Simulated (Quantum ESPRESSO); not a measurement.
# O K-edge XANES of Nd2SO2 (P-3m1), part 2 of 4

What does one-electron theory with a core hole give for the O K edge of Nd2SO2 (P-3m1)?

Quantum ESPRESSO 7.5; X-ray absorption near-edge structure, plane-wave PAW LDA, one-electron final states by a Lanczos continued fraction.

So far. Step 2 (The field without a hole): The mesh shows a gap of 2.00 eV, so the hole is first treated in a charged cell, without the excited electron. Step 3 (Spectrum without a core hole, O atom 4): Main maxima below 24 eV (height): 1.0 eV (1.11), 3.5 eV (1.47), 4.9 eV (2.06), 10.0 eV (1.02), 11.8 eV (1.02) and 13.3 eV (0.93). A K edge sees empty p states on the absorber.

### 6. The atom with a core hole

Level of this step: all-electron atom with a core hole and its PAW potential, LDA, scalar-relativistic (Quantum ESPRESSO).

The frozen core must hold the hole, so the absorber gets a data set of its own.

O.lda-n-kjpaw-1sch.ld1.in reads:

```
&input
   title='O', zed=8., rel=1, iswitch=3, dft='PZ',
   config='1s1 2s2 2p5'
/
&inputp
   file_pseudopw='O.lda-n-kjpaw-1sch.UPF', author='',
   lpaw=.true.,
   pseudotype=3,
   lloc=-1,
   rcloc=1.1,
   which_augfun='PSQ',
   rmatch_augfun_nc=.true.,
   nlcc=.true.,
   new_core_ps=.true.,
   rcore=0.7,
   tm=.true.,
   zval=7,
   lgipaw_reconstruction=.true., use_paw_as_gipaw=.true.
/
4
2S  1  0  2.00  0.00  1.00  1.30  0.0
2S  1  0  0.00  1.00  1.00  1.30  0.0
2P  2  1  5.00  0.00  0.90  1.35  0.0
2P  2  1  0.00  0.05  0.90  1.35  0.0
```

Command:

```bash
$ ld1.x < O.lda-n-kjpaw-1sch.ld1.in > O.lda-n-kjpaw-1sch.ld1.out
```

The log of the run:

```text
     [... banner and references ...]
PAW data will be used for GIPAW calculation
     --------------------------- All-electron run ----------------------------

     O
     scalar relativistic calculation

     atomic number is  8.00
     dft =PZ   lsd =0 sic =0 latt =0  beta=0.20 tr2=1.0E-14
     Exchange-correlation= PZ
                           (   1   1   0   0   0   0   0)
     mesh =1095 r(mesh) =  99.04343 a.u. xmin = -7.00 dx = 0.01250
     1 Ry =  13.60569312 eV, c = 137.03599908

     n l     nl                  e(Ry)          e(Ha)          e(eV)
     1 0     1S 1( 1.00)       -41.9355       -20.9678      -570.5619
     2 0     2S 1( 2.00)        -1.9275        -0.9637       -26.2246
     2 1     2P 1( 5.00)        -0.8665        -0.4332       -11.7888

     final scf error:  4.0E-15 reached in  24 iterations

     Etot =    -110.050736 Ry,     -55.025368 Ha,   -1497.316544 eV

     Ekin =     109.503055 Ry,      54.751527 Ha,    1489.864957 eV
     Encl =    -270.735536 Ry,    -135.367768 Ha,   -3683.544616 eV
     Eh   =      63.959833 Ry,      31.979916 Ha,     870.217855 eV
     Exc  =     -12.778088 Ry,      -6.389044 Ha,    -173.854739 eV

     normalization and overlap integrals

     s(1S/1S) =  1.000000  <r> =   0.1934  <r2> =    0.0503  r(max) =   0.1266
     s(1S/2S) = -0.000240
     s(2S/2S) =  1.000000  <r> =   1.0741  <r2> =    1.4086  r(max) =   0.8151
     s(2P/2P) =  1.000000  <r> =   1.0981  <r2> =    1.6070  r(max) =   0.7104

     ------------------------ End of All-electron run ------------------------

     --------------------- Generating PAW atomic setup --------------------

      Generating local potential from pseudized AE potential:
      Matching radius rcloc =   1.1000

[...]
(   1   1   0   0   0   0   0)
     mesh =1095 r(mesh) =  99.04343 a.u. xmin = -7.00 dx = 0.01250
     1 Ry =  13.60569312 eV, c = 137.03599908

     n l     nl                  e(Ry)          e(Ha)          e(eV)
[...]
final scf error:  4.0E-15 reached in  24 iterations

     Etot =    -110.050736 Ry,     -55.025368 Ha,   -1497.316544 eV

     Ekin =     109.503055 Ry,      54.751527 Ha,    1489.864957 eV
     Encl =    -270.735536 Ry,    -135.367768 Ha,   -3683.544616 eV
     Eh   =      63.959833 Ry,      31.979916 Ha,     870.217855 eV
     Exc  =     -12.778088 Ry,      -6.389044 Ha,    -173.854739 eV

     normalization and overlap integrals

     s(1S/1S) =  1.000000  <r> =   0.1934  <r2> =    0.0503  r(max) =   0.1266
     s(1S/2S) = -0.000240
     s(2S/2S) =  1.000000  <r> =   1.0741  <r2> =    1.4086  r(max) =   0.8151
     s(2P/2P) =  1.000000  <r> =   1.0981  <r2> =    1.6070  r(max) =   0.7104

     ------------------------ End of All-electron run ------------------------

     ---------------------- Testing the pseudopotential ----------------------

     O
     scalar relativistic calculation

     atomic number is  8.00   valence charge is  7.00
     dft = SLA  PZ   NOGX NOGC   lsd =0 sic =0 latt =0  beta=0.20 tr2=1.0E-14
     mesh =1095 r(mesh) =  99.04343 xmin = -7.00 dx = 0.01250

     n l     nl             e AE (Ry)        e PS (Ry)    De AE-PS (Ry)
     1 0     2S   1( 2.00)       -1.92747       -1.92748        0.00000
     2 1     2P   1( 5.00)       -0.86646       -0.86647        0.00001

     eps = 5.7E-18  iter =  4

     Etot =    -110.050736 Ry,     -55.025368 Ha,   -1497.316544 eV
     Etotps =   -50.907907 Ry,     -25.453954 Ha,    -692.637362 eV

     Ekin =      48.297585 Ry,      24.148792 Ha,     657.122117 eV
     Encl =    -128.150435 Ry,     -64.075217 Ha,   -1743.575486 eV
     Ehrt =      41.723026 Ry,      20.861513 Ha,     567.670689 eV
     Ecxc =     -12.778083 Ry,      -6.389042 Ha,    -173.854681 eV
     (Ecc =      -0.066544 Ry,      -0.033272 Ha,      -0.905381 eV)

     ---------------------- End of pseudopotential test ----------------------
```

Elapsed: 0.61 s, on 1 MPI rank of Arm Neoverse V2, shared host; peak memory 0.12 GiB.

Removing the core electron and adding it to the valence shell costs the free atom 530.6 eV.

### 7. Supercell with FCH, O atom 4

The holes are 6.8 Å apart. The excited electron is left out and a uniform background balances the charge.

scf.in reads:

```
&control
   calculation='scf', prefix='x', pseudo_dir='../pp', outdir='tmp', tprnfor=.true.
/
&system
   ibrav=0, nat=15, ntyp=4, nbnd=64
   ecutwfc=50, ecutrho=360
   occupations='fixed'
   tot_charge=1
/
&electrons
   conv_thr=1.5e-07, electron_maxstep=120
   mixing_beta=0.5
/
ATOMIC_SPECIES
Nd 1.0 Nd.lda-spdn-kjpaw.UPF
S 1.0 S.lda-nl-kjpaw.UPF
O0 1.0 O.lda-n-kjpaw-1sch.UPF
O 1.0 O.lda-n-kjpaw.UPF
CELL_PARAMETERS angstrom
  0.00000000 0.00000000 6.79000000
  0.00000000 6.83467249 0.00000000
  -5.91900000 -3.41733624 0.00000000
ATOMIC_POSITIONS crystal
Nd   0.71000000 0.00000000 0.66666667
Nd   0.71000000 0.33333333 0.33333333
Nd   0.71000000 0.66666667 0.00000000
Nd   0.29000000 0.33333333 0.00000000
Nd   0.29000000 0.66666667 0.66666667
Nd   0.29000000 0.00000000 0.33333333
S    0.00000000 0.00000000 0.00000000
S    0.00000000 0.33333333 0.66666667
S    0.00000000 0.66666667 0.33333333
O0   0.36000000 0.00000000 0.66666667
O    0.36000000 0.33333333 0.33333333
O    0.36000000 0.66666667 0.00000000
O    0.64000000 0.33333333 0.00000000
O    0.64000000 0.66666667 0.66666667
O    0.64000000 0.00000000 0.33333333
K_POINTS automatic
3 3 3 0 0 0
```

Command:

```bash
$ OMP_NUM_THREADS=1 mpirun --oversubscribe --bind-to none -np 4 pw.x -nk 4 -in scf.in > scf.out
```

The log of the run:

```text
     [... banner and references ...]
[banner, memory and clock lines left out]
using ibrav=0 with symmetry is DISCOURAGED, use correct ibrav instead

     G-vector sticks info

     bravais-lattice index     =            0
     lattice parameter (alat)  =      12.8312  a.u.
     unit-cell volume          =    1853.6700 (a.u.)^3
     number of atoms/cell      =           15
     number of atomic types    =            4
     number of electrons       =       120.00
     number of Kohn-Sham states=           64
     kinetic-energy cutoff     =      50.0000  Ry
     charge density cutoff     =     360.0000  Ry
     scf convergence threshold =      1.5E-07
     mixing beta               =       0.5000
     number of iterations used =            8  plain     mixing
     Exchange-correlation= SLA  PZ   NOGX NOGC
                           (   1   1   0   0   0   0   0)

     celldm(1)=  12.831240  celldm(2)=   0.000000  celldm(3)=   0.000000
     celldm(4)=   0.000000  celldm(5)=   0.000000  celldm(6)=   0.000000

     crystal axes: (cart. coord. in units of alat)
               a(1) = (   0.000000   0.000000   1.000000 )
               a(2) = (   0.000000   1.006579   0.000000 )
               a(3) = (  -0.871723  -0.503290   0.000000 )

     reciprocal axes: (cart. coord. in units 2 pi/alat)
               b(1) = (  0.000000 -0.000000  1.000000 )
               b(2) = ( -0.573577  0.993464  0.000000 )
               b(3) = ( -1.147153  0.000000  0.000000 )

     PseudoPot. #1 for Nd:     Pseudo is Projector augmented-wave + core cor, Zval = 11.0

     ../pp/S.lda-nl-kjpaw.UPF
     Pseudo is Projector augmented-wave + core cor, Zval =  6.0
     Shape of augmentation charge: PSQ
[...]
ethr =  3.86E-09,  avg # of iterations =  2.0

     total energy              =   -3362.68716283 Ry
     estimated scf accuracy    <       0.00000209 Ry

     iteration # 14     ecut=    50.00 Ry     beta= 0.50
     Davidson diagonalization with overlap
     ethr =  1.74E-09,  avg # of iterations =  4.9

     End of self-consistent calculation

          k = 0.0000 0.0000 0.0000 ( 11111 PWs)   bands (ev):

   -27.1773 -27.0972 -27.0865 -27.0865 -26.6406 -26.6045 -13.3620 -10.0530
   -10.0196 -10.0196  -9.6470  -8.7128  -8.7128  -8.4433  -8.2767  -8.2616
    -8.2616  -8.1738  -8.1738  -8.0612  -8.0612  -7.7934  -7.7496  -7.7496
[...]
6.6584   7.4648   7.4648   7.7172   7.7645   7.7645   7.8932   7.8932
     7.9444   8.6526   9.4286   9.4286  11.1875  11.1875  11.8202  13.2274

     [... bands of 6 further k-points ...]

     highest occupied, lowest unoccupied level (ev):     9.5238   11.1875

!    total energy              =   -3362.68716346 Ry
     total all-electron energy =   -118656.648988 Ry
     estimated scf accuracy    <       0.00000010 Ry

     The total energy is the sum of the following terms:
     one-electron contribution =    -129.73015347 Ry
     hartree contribution      =     139.10657464 Ry
     xc contribution           =    -471.16392155 Ry
     ewald contribution        =    -551.13437590 Ry
     one-center paw contrib.   =   -2349.76528718 Ry

     convergence has been achieved in  14 iterations

     Forces acting on atoms (cartesian axes, Ry/au):

     atom    1 type  1   force =     0.00000000    0.00000000    0.12029287
     atom    2 type  1   force =     0.00000000   -0.00000000    0.05320067
     atom    3 type  1   force =    -0.00000000    0.00000000    0.05320067
[...]
atom   14 type  4   force =     0.00000000    0.02079749   -0.05116320
     atom   15 type  4   force =    -0.01801116   -0.01039875   -0.05116320

     Total force =     0.244231     Total SCF correction =     0.000417

     XML data file, charge density, pseudopotentials, collected wavefunctions
```

Wall time 52 s (4 MPI ranks); peak memory 0.42 GiB; 3.4 min of CPU time.

Energy with the hole: -1614405.953 eV, cores included.

(Part 2 of 4 ends here.)

[Banner, clock and machine lines of the logs are left out without a mark of their own.]

[Logs are printed without paths, hosts, clocks, repeated set-up lines and the standing remarks that a program may print on its own settings, such as how far it seeks lower states.]

[Hosts, paths, dates, database ids (printed as entryN), source tags and the programs' standing remarks are cut or masked in the printed files.]

[Lists of maxima count a maximum above −3 eV only where it reaches 4 % of the highest in the window and stands out from its surroundings by 2 % of it (1.5 % where it reaches 55 %); shoulders and weaker maxima are passed over, and of the rest the first, up to two pre-edge ones and the few strongest are named.]
